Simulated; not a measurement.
# Charge state 0 of Nb_Si in SiC (F-43m), part 2 of 2

Aim: the structure, spin and electronic states of Nb_Si in SiC (F-43m) with charge 0. The model is a cell of 54 host atoms with 1 Si taken out and 1 Nb put in.

Plane-wave PAW DFT, r2SCAN; relaxation and single points of a defect supercell.

So far: Starting point; Relaxing the atoms, r2SCAN.

## Step 3: Single point

Level of this step: plane-wave PAW DFT, r2SCAN; single point of a neutral defect supercell on the structure relaxed with r2SCAN; PAW set soft_1.

This run also reports how far each state near the gap is spread, and the spin density at the nuclei.

q0_M1.point/input.yaml reads:

```yaml
crystal:
  checkpoint: "../q0_M1.relax.run"
  host: checkpoint
basis:
  ecutwfc: 500
  xc_grid: 2
hamiltonian:
  xc: r2scan
  pseudopotentials: { kind: paw, paw: { folder: soft_1 } }
kpoints:
  mp_grid: { grid: [2, 2, 2], shift: [0.5, 0.5, 0.5] }
magnetization:
  spin_polarized: true
  initial_magnetization: 1
  spin_locking: { lock_magnetization: hard }
scf:
  occupations: { method: fixed }
  max_iter: 80
output:
  forces: true
  eigenvalues: true
  charged_corrections:
    epsilon: 7.06
    static_epsilon: 10.43
    defect_position: [0.333333, 0.666667, 0.666667]
  eigenstates: { localisation: true }
  populations: true
  efg: {}
checkpoint:
  read: "../q0_M1.relax.run"
  write: "../q0_M1.point.run"
  compress: false
  write_wavefunctions: false
  write_every: 100000
```

Command:

```console
> dft run input.yaml --threads 4 --pin off --max-ram 7536MiB --backend cpu --events-out ev --progress --plain --runs-dir out
```

Numbers of over 12 decimals in the logs are rounded to 6 here.

The log of the run:

```text
[...]
crystal.checkpoint: the structure is that of <dir>, a `relax` run, at its step 6: its result, under r2scan at a charge of 0 e; 54 atoms read, 0 with a starting moment; crystal.structure_sha256 for this input is
Nb: output.efg is read without spin–orbit coupling, which moves field gradients at and beside such atoms by some per cent and up to a factor of two; PAW files take it under magnetization.noncollinear and magnetization.spin_orbit
[...]
Crystal: 54 atoms, lattice volume = 558.142 Å³
Basis set: ecut = 500 eV, 14163 PW (Γ), exchange–correlation on 144×144×144 points (8 copies of the dense FFT grid, shifted against one another)
Bands: 167, of which v1, the nominal top of the filled ones, is band 113 counted from 1 (112 counted from 0)
Symmetry: 1 space group operations
[...]
k-points: 4 of 8 (time reversal used)
[...]
Stability of the state it starts from, as read at its close in the collinear treatment: not read, because the mixer in use, unlike msr1, does not test its closes by its own steps (another_mixer); its run was given moments
Starting moments: Σ|m| = 1 μB on 54 of 54 sites; this step starts from the density that it was given
[...]
SCF iter   1: F=—  HF=-27987.090054 eV  |F-HF|=—  |Δ(HF+E_count)|=         —  Δρ=5.62e-7 (↑5.22e-7 ↓5.62e-7)  dr2=3.53e-9  dr2_τ=4.18e-11  dr2_m=1.17e-11  M=1.000 μB ∫|m|=1.065 μB  β_m=1.20  ethr=4.96e-12  ⟨swp⟩=3.1  Hψ=3153  notcnv=0
[...]
SCF iter   2: F=-27987.090054 eV  HF=-27987.090054 eV  |F-HF|=1.27e-9  |Δ(HF+E_count)|=   1.08e-9  Δρ=4.12e-7 (↑3.84e-7 ↓4.12e-7)  dr2=1.90e-9  dr2_τ=2.28e-11  dr2_m=5.32e-12  M=1.000 μB ∫|m|=1.065 μB  ethr=1.57e-12  ⟨swp⟩=2.0  Hψ=2230  notcnv=0
SCF 1 converged in 2 iterations: F = -27987.090054 eV  dr2 = 1.90e-9
[...]
this state was not tested for a lower state beside it, because the mixer in use, unlike msr1, does not test its closes by its own steps (another_mixer; see scf.mixing.algorithm and scf.lower_state_search)
SCF converged after 2 iterations
Magnetization: 1.0000 μB (113.0000 up, 112.0000 down)
Absolute magnetization: 1.0672 μB (∫|ρ↑−ρ↓|, with the PAW one-centre terms)
[...]
Per-site moments (μB) at R_I (Å): [(0.00186101, 0.777496), (0.000557618, 0.776609), (0.00194812, 0.777750), [... 51 left out ...]
Free energy (F): -27987.090054 eV
[...]
Internal energy: -27987.090054 eV  (E = F + TS)
E sigma→0 (E₀):  -27987.090054 eV
Fermi energy:    11.743239 (↑ 11.743239, ↓ 9.517689) eV
[...]
--- Forces (eV/Å), atoms counted from 1 ---
  atom   1  Si    -0.00333600    -0.00092935     0.00032858
  atom   2  C      0.00054150    -0.00110353    -0.00085505
  [... 2 atoms left out ...]
  atom   5  Si     0.00089579     0.00020463    -0.00352051
  [... 12 atoms left out ...]
  atom  18  C      0.00350374    -0.00102380     0.00146984
  [... 2 atoms left out ...]
  atom  21  Si     0.00090189    -0.00270534    -0.00084415
  [... 8 atoms left out ...]
  atom  30  C      0.00059723     0.00292384     0.00173772
  [... 2 atoms left out ...]
  atom  33  Si    -0.00502570    -0.00493313     0.00032027
  atom  34  C      0.00829505     0.00805045    -0.00494534
  atom  35  Nb    -0.00861351    -0.00859690     0.00227745
  atom  36  C      0.00247440     0.00366059     0.00099142
  [... 10 atoms left out ...]
  atom  47  Si    -0.00092880     0.00011747    -0.00076559
  [... 3 atoms left out ...]
  atom  51  Si    -0.00410768     0.00229099     0.00135329
  [... 3 atoms left out ...]
  max |Σ_I F_I| component: 9.32e-4 eV/Å
--- PAW observables at the nuclei: V_zz in 10²¹ V/m², potentials from the cell's mean, atoms counted from 1 ---
  [... 8 lines on atoms farther from the defect left out ...]
  atom   5  Si V_zz =    +0.993763   η = 0.9217   by run symmetry: allowed
            electrostatic potential = -1361.856415 V   contact ρ = 12850.589889 e/Å³   contact ρ_s (e/Å³): all electrons +0.047922, valence +0.046612
  [... 24 lines on atoms farther from the defect left out ...]
  atom  18  C  V_zz =    -1.300363   η = 0.1271   by run symmetry: allowed
[...]
atom  21  Si V_zz =    -0.915360   η = 0.8760   by run symmetry: allowed
[...]
atom  30  C  V_zz =    -1.286660   η = 0.1129   by run symmetry: allowed
[...]
atom  33  Si V_zz =    +0.906533   η = 0.7933   by run symmetry: allowed
[...]
atom  34  C  V_zz =    -1.193677   η = 0.0189   by run symmetry: allowed
[...]
atom  35  Nb V_zz =    +2.895686   η = 0.2747   by run symmetry: allowed
[...]
atom  36  C  V_zz =    -1.395874   η = 0.1022   by run symmetry: allowed
[...]
atom  47  Si V_zz =    +0.979279   η = 0.9235   by run symmetry: allowed
[...]
atom  51  Si V_zz =    -0.907552   η = 0.8979   by run symmetry: allowed
[...]
--- Band table (eV; the first three rows and the last of 8) ---
[...]
[... further k-points left out ...]
--- Löwdin populations: 54 sites ---
  site symbol       q [e]    m [muB]
     0     Si      2.9513     0.0107
     1      C      4.9712     0.0025
  [... 2 atoms left out ...]
     4     Si      2.9534     0.0187
  [... 12 atoms left out ...]
    17      C      4.9161     0.0006
  [... 2 atoms left out ...]
    20     Si      2.9577     0.0262
  [... 8 atoms left out ...]
    29      C      4.9159     0.0005
  [... 2 atoms left out ...]
    32     Si      2.9482     0.0171
    33      C      4.9137    -0.0012
    34     Nb     11.9854     0.3647
    35      C      4.9179    -0.0003
  [... 10 atoms left out ...]
    46     Si      2.9532     0.0187
  [... 3 atoms left out ...]
    50     Si      2.9569     0.0253
  [... 3 atoms left out ...]
  spilling = 0.009993 (of n_electrons = 225.000000)
```

Wall time 54 s (4 threads of Arm Neoverse V1, shared host); peak memory 2.8 GiB.

From eigenstates.tsv, first k-point; energies on the run's zero. The participation number counts the atoms that a state is spread over, of 54; bands count from 0.

| spin | band | energy (eV) | occupation | participation | largest share on | share |
| --- | --- | --- | --- | --- | --- | --- |
| down | 106 | 8.822 | 1.00 | 37.2 | C52 | 0.04 |
| down | 107 | 9.002 | 1.00 | 37.5 | C36 | 0.07 |
| down | 108 | 9.047 | 1.00 | 40.3 | C32 | 0.06 |
| down | 109 | 9.055 | 1.00 | 39.8 | C54 | 0.05 |
| down | 110 | 9.517 | 1.00 | 36.0 | C38 | 0.04 |
| down | 111 | 9.518 | 1.00 | 36.0 | C10 | 0.04 |
| down | 112 | 12.100 | 0.00 | 4.2 | Nb35 | 0.47 |
| down | 113 | 12.234 | 0.00 | 5.1 | Nb35 | 0.43 |
| down | 114 | 12.431 | 0.00 | 37.2 | Nb35 | 0.09 |
| down | 115 | 12.653 | 0.00 | 41.8 | Nb35 | 0.08 |
| down | 116 | 12.677 | 0.00 | 37.0 | Nb35 | 0.10 |
| up | 107 | 8.981 | 1.00 | 39.1 | C36 | 0.06 |
| up | 108 | 9.037 | 1.00 | 40.5 | C32 | 0.06 |
| up | 109 | 9.037 | 1.00 | 40.3 | C54 | 0.05 |
| up | 110 | 9.509 | 1.00 | 35.8 | C10 | 0.04 |
| up | 111 | 9.509 | 1.00 | 35.9 | C38 | 0.04 |
| up | 112 | 11.743 | 1.00 | 3.8 | Nb35 | 0.50 |
| up | 113 | 11.901 | 0.00 | 4.0 | Nb35 | 0.49 |
| up | 114 | 12.338 | 0.00 | 34.6 | Nb35 | 0.10 |
| up | 115 | 12.573 | 0.00 | 43.4 | Nb35 | 0.07 |
| up | 116 | 12.575 | 0.00 | 42.0 | Nb35 | 0.08 |
| up | 117 | 13.007 | 0.00 | 40.4 | Nb35 | 0.09 |

Under r2SCAN at the first k-point of a 2×2×2 shifted mesh, the highest filled state is spin up, spread over 4 of 54 atoms, and the lowest empty one, 0.16 eV above it, is spin up, spread over 4 of 54 atoms.

Valence electrons by atom (Löwdin), nearest atoms first, with the excess over far atoms of the same element, which can also hold differences between inequivalent host sites (the log counts sites from 0):

| atom | distance from the centre (Å) | electrons | excess |
| --- | --- | --- | --- |
| Nb35 | 0.04 | 11.985 | - |
| C34 | 2.01 | 4.914 | -0.057 |
| C18 | 2.03 | 4.916 | -0.054 |
| C30 | 2.03 | 4.916 | -0.055 |
| C36 | 2.05 | 4.918 | -0.053 |
| Si33 | 3.10 | 2.948 | -0.001 |
| Si21 | 3.10 | 2.958 | 0.008 |
| Si51 | 3.10 | 2.957 | 0.007 |

The largest moments in the atoms' spheres: Nb35 0.16, Si21 0.01, Si51 0.01, Si25 0.01, C54 0.01, Si13 0.01 μB.

Isotropic hyperfine couplings from the contact spin densities (Fermi contact term with core polarisation, no dipolar part), the largest:

| atom | isotope | distance from the centre (Å) | contact spin density (e/Å³) | A (MHz) |
| --- | --- | --- | --- | --- |
| Nb35 | 93Nb | 0.04 | -0.637 | -103.5 |
| C20 | 13C | 4.75 | 0.201 | 33.5 |
| C50 | 13C | 4.75 | 0.194 | 32.2 |
| Si21 | 29Si | 3.10 | 0.223 | -29.4 |
| Si51 | 29Si | 3.10 | 0.207 | -27.3 |
| Si25 | 29Si | 3.11 | 0.194 | -25.6 |
| C54 | 13C | 4.74 | 0.145 | 24.2 |
| C24 | 13C | 4.74 | 0.142 | 23.7 |
| C42 | 13C | 4.75 | 0.140 | 23.3 |
| Si13 | 29Si | 3.11 | 0.174 | -23.0 |

From the caveats of place-levels on the r2SCAN run of this state at a 2×2×2 shifted mesh, each cut to its opening words:

- charge 0 (1 μB): a band-filling correction moves a carrier to the host's band edge, which changes its energy by -0.038 eV
- charge 0 (1 μB): flagged: stability check not made

## Step 4: Summary of results

```
charge                                                                 : 0
total moment                                                           : 1.00 μB, locked in the input
energy gained in the first finished relaxation of this state as set up : 3.64 eV, from the randomly displaced start
largest displacement from the ideal sites                              : 0.17 Å
neighbours of Nb35                                                     : C 2.02, C 2.03, C 2.03, C 2.04, Si 3.08, Si 3.09, Si 3.09, Si 3.10, Si 3.10, Si 3.10, Si 3.11, Si 3.12, Si 3.12, Si 3.13 Å
move of Nb35 off its site                                              : 0.04 Å
highest filled state at the first k-point                              : spin up, spread over 4 of 54 atoms
lowest empty state at the first k-point                                : 0.16 eV above it, spin up, spread over 4 of 54 atoms
```

At charge 0 the cell relaxes by 3.64 eV from its start (a figure that depends in part on that start) in its first finished relaxation; after the last one (r2SCAN) atoms stand up to 0.17 Å from the ideal sites; at the first k-point the highest filled state is spread over 4 of 54 atoms and the lowest empty one lies 0.16 eV above it. place-levels (r2SCAN) holds charge 0 at 1 μB, and puts (+1/0) at 1.76 eV (with band filling) (no change of the lowest state) and (0/−1) at 1.71 eV (with band filling) (no change of the lowest state) above the valence top, with a gap of 1.71 eV. The energy fell by 3.640 eV from the randomly displaced start; against the sites as typed, C36 ends farthest off, by 0.17 Å. Under r2SCAN at a 2×2×2 shifted mesh, the place-levels run that reads this state adds a band-filling term of -0.04 eV, which it does where it finds carriers beyond a band edge of the host. Keep in mind: r2SCAN makes the gap too small and tends to spread out bound carriers.

[Logs are printed without paths, hosts, clocks, repeated set-up lines and the standing remarks that a program may print on its own settings, such as how far it seeks lower states.]

[Hosts, paths, dates, database ids (printed as entryN), source tags and the programs' standing remarks are cut or masked in the printed files.]

[A defect's name tells the site on which it was built; relaxed atoms can leave that site.]

[For some hosts the program warned that the k-mesh of the response run may be too coarse for force constants and the static dielectric constant; such warnings are not shown here.]
